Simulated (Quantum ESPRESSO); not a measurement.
Computed O K edges (Quantum ESPRESSO XSpectra, LDA, excited-electron core hole (neutral cell), supercells with 5.4 to 6.2 Å between holes, Lorentzian half width 0.4 eV up to 4 eV, rising linearly to 1.75 eV at 25 eV (folded afterwards from narrower runs), without spin-orbit coupling) of these absorbers are given in random order:
A. SrCoO3 (Pm-3m): 2 Co at 1.91 Å (linear, site symmetry 4/mmm)
B. NdO (Fm-3m): 6 Nd at 2.53 Å (octahedral, site symmetry m-3m)
C. SrIrO3 (Pnma): 2 Ir at 2.06 Å (bent, 154°, site symmetry 1)

Energy from 523.1 eV of photon energy (total-energy differences, less 8.8 eV, the free-atom term for the hole's spin); mean of 1 over the first 20 eV. In the free atom LDA prices this hole about 4 eV below PBE, which is itself good to a few eV.

| E (eV) | spectrum 1 | spectrum 2 | spectrum 3 |
| --- | --- | --- | --- |
| -2.00 | 0.05 | 0.07 | 0.04 |
| -1.25 | 0.07 | 0.10 | 0.05 |
| -0.50 | 0.09 | 0.20 | 0.06 |
| 0.25 | 0.13 | 0.58 | 0.07 |
| 1.00 | 0.26 | 0.84 | 0.10 |
| 1.75 | 0.73 | 0.76 | 0.16 |
| 2.50 | 1.28 | 0.60 | 0.34 |
| 3.25 | 0.89 | 0.44 | 1.12 |
| 4.00 | 1.13 | 0.26 | 1.49 |
| 4.75 | 1.23 | 0.32 | 1.78 |
| 5.50 | 1.12 | 0.58 | 1.35 |
| 6.25 | 1.08 | 1.08 | 1.24 |
| 7.00 | 1.60 | 1.50 | 1.42 |
| 7.75 | 1.66 | 1.68 | 1.36 |
| 8.50 | 1.49 | 1.26 | 1.62 |
| 9.25 | 1.40 | 0.93 | 1.45 |
| 10.00 | 1.26 | 0.95 | 0.83 |
| 10.75 | 1.33 | 1.20 | 0.66 |
| 11.50 | 1.15 | 1.40 | 0.72 |
| 12.25 | 1.03 | 1.48 | 0.66 |
| 13.00 | 1.02 | 1.70 | 0.58 |
| 13.75 | 1.01 | 1.86 | 0.51 |
| 14.50 | 0.96 | 1.60 | 0.52 |
| 15.25 | 0.84 | 1.33 | 0.53 |
| 16.00 | 0.72 | 1.08 | 0.49 |
| 16.75 | 0.63 | 0.82 | 0.49 |
| 17.50 | 0.59 | 0.69 | 0.57 |
| 18.25 | 0.57 | 0.65 | 0.74 |
| 19.00 | 0.55 | 0.65 | 0.97 |
| 19.75 | 0.54 | 0.67 | 1.15 |
| 20.50 | 0.55 | 0.71 | 1.26 |
| 21.25 | 0.58 | 0.77 | 1.31 |
| 22.00 | 0.63 | 0.79 | 1.22 |
| 22.75 | 0.68 | 0.72 | 0.98 |
| 23.50 | 0.71 | 0.63 | 0.78 |
| 24.25 | 0.71 | 0.57 | 0.65 |
| 25.00 | 0.70 | 0.53 | 0.57 |
| 25.75 | 0.69 | 0.50 | 0.51 |
| 26.50 | 0.68 | 0.49 | 0.45 |
| 27.25 | 0.68 | 0.49 | 0.41 |
| 28.00 | 0.70 | 0.52 | 0.39 |
| 28.75 | 0.72 | 0.55 | 0.39 |
| 29.50 | 0.75 | 0.57 | 0.41 |
| 30.25 | 0.78 | 0.59 | 0.44 |
| 31.00 | 0.80 | 0.59 | 0.48 |
| 31.75 | 0.83 | 0.60 | 0.53 |

Which spectrum belongs to which crystal?

Spectrum 1 is C (rising edge 524.8 eV, maxima 1.2 eV (1.28), 6.2 eV (1.70) and 9.4 eV (1.33) above its zero). Spectrum 2 is A (rising edge 523.5 eV, maxima 0.9 eV (0.84), 7.6 eV (1.70) and 13.6 eV (1.87) above its zero). Spectrum 3 is B (rising edge 526.0 eV, maxima 1.9 eV (1.82) and 5.8 eV (1.69) above its zero). After the best relative shift (up to 4 eV allowed) the most alike pair, SrIrO3 (Pnma) and SrCoO3 (Pm-3m), differs by 41 % r.m.s., the least alike, NdO (Fm-3m) and SrCoO3 (Pm-3m), by 65 %. Between 0 and 20 eV on the axis shown, these two part most near 4.8 eV, where NdO (Fm-3m) is higher by 1.5. The rising edges span 2.4 eV, lowest for SrCoO3 (Pm-3m).

The spins start ferromagnetically in a simple order, which needn't be the measured one; gap and edge can depend on it. The run has no spin polarisation, although Nd can carry a moment. Lanthanide 4f electrons are frozen in the core. Lifetime broadening is put in by hand, and intensities beyond about 20 eV depend on it. No gap over 0.35 eV is found on the unit cell's mesh (right for a metal, a fault of the functional for a small-gap or correlated insulator) in SrCoO3 (Pm-3m), NdO (Fm-3m) and SrIrO3 (Pnma). All cells keep the holes under 6.5 Å apart, so shapes are probably not fully converged. SrIrO3 (Pnma) has several inequivalent sites of the absorber; only the listed one is shown, while a measurement adds them all. The structures are entries of the Crystallography Open Database and the Materials Project (computed), used as given.

Wall times in the study that this comes from, which may hold more runs than are used here, on shared hosts:

| program | run | level | formula | atoms | k-mesh | cutoff | core hole | hardware | runs | wall time |
| --- | --- | --- | --- | --- | --- | --- | --- | --- | --- | --- |
| Quantum ESPRESSO's pw.x | SCF | LDA | SrIrO3 | 20 | 5×4×5 | 50 Ry | – | 4 MPI ranks of Arm Neoverse V1 | 1 | 5.2 min |
| Quantum ESPRESSO's pw.x | SCF | LDA | SrIrO3 | 20 | 5×5×3 | 50 Ry | – | 4 MPI ranks of Arm Neoverse V1 | 1 | 4.6 min |
| Quantum ESPRESSO's pw.x | SCF | LDA | SrIrO3 | 20 | 5×5×3 | 50 Ry | XCH | 4 MPI ranks of Arm Neoverse V1 | 2 | 9.5 to 10 min each |
| Quantum ESPRESSO's xspectra.x | absorption spectrum | LDA | SrIrO3 | 20 | 5×5×4 | 50 Ry | XCH | 4 MPI ranks of Arm Neoverse V1 | 1 | 9.6 min |
| Quantum ESPRESSO's pw.x | SCF | LDA | NdO | 2 | 9×9×9 | 50 Ry | – | 4 MPI ranks of Intel Xeon Platinum 8488C (Sapphire Rapids) | 1 | 4 s |
| Quantum ESPRESSO's pw.x | SCF | LDA | NdO | 12 | 5×5×5 | 50 Ry | – | 4 MPI ranks of Intel Xeon Platinum 8488C (Sapphire Rapids) | 1 | 2.1 min |
| Quantum ESPRESSO's ld1.x | pseudopotential | LDA | NdO | 12 | – | – | XCH | 1 thread of Intel Xeon Platinum 8488C (Sapphire Rapids) | 1 | 0.75 s |
| Quantum ESPRESSO's pw.x | SCF | LDA | NdO | 12 | 5×5×5 | 50 Ry | XCH | 4 MPI ranks of Intel Xeon Platinum 8488C (Sapphire Rapids) | 1 | 2.1 min |
| Quantum ESPRESSO's xspectra.x | absorption spectrum | LDA | NdO | 12 | 5×6×6 | 50 Ry | XCH | 4 MPI ranks of Intel Xeon Platinum 8488C (Sapphire Rapids) | 1 | 4.6 min |
| Quantum ESPRESSO's pw.x | SCF | LDA, spin-polarised | SrCoO3 | 5 | 7×7×7 | 50 Ry | – | 4 MPI ranks of Arm Neoverse V1 | 1 | 52 s |
| Quantum ESPRESSO's pw.x | SCF | LDA, spin-polarised | SrCoO3 | 10 | 7×7×7 | 50 Ry | – | 4 MPI ranks of Arm Neoverse V1 | 1 | 2.2 min |
| Quantum ESPRESSO's ld1.x | pseudopotential | LDA | SrCoO3 | 10 | – | – | XCH | 1 thread of Arm Neoverse V1 | 1 | 0.64 s |
| Quantum ESPRESSO's pw.x | SCF | LDA, spin-polarised | SrCoO3 | 10 | 7×7×7 | 50 Ry | XCH | 4 MPI ranks of Arm Neoverse V1 | 2 | 3.9 min each |
| Quantum ESPRESSO's xspectra.x | absorption spectrum | LDA | SrCoO3 | 10 | 8×8×8 | 50 Ry | XCH | 4 MPI ranks of Arm Neoverse V1 | 1 | 13 min |

Each time is that of one step. Some steps read the files of earlier runs, which need not all be listed here.

[Hosts, paths, dates, database ids (printed as entryN), source tags and the programs' standing remarks are cut or masked in the printed files.]

[This study's Quantum ESPRESSO runs used version 7.5.]
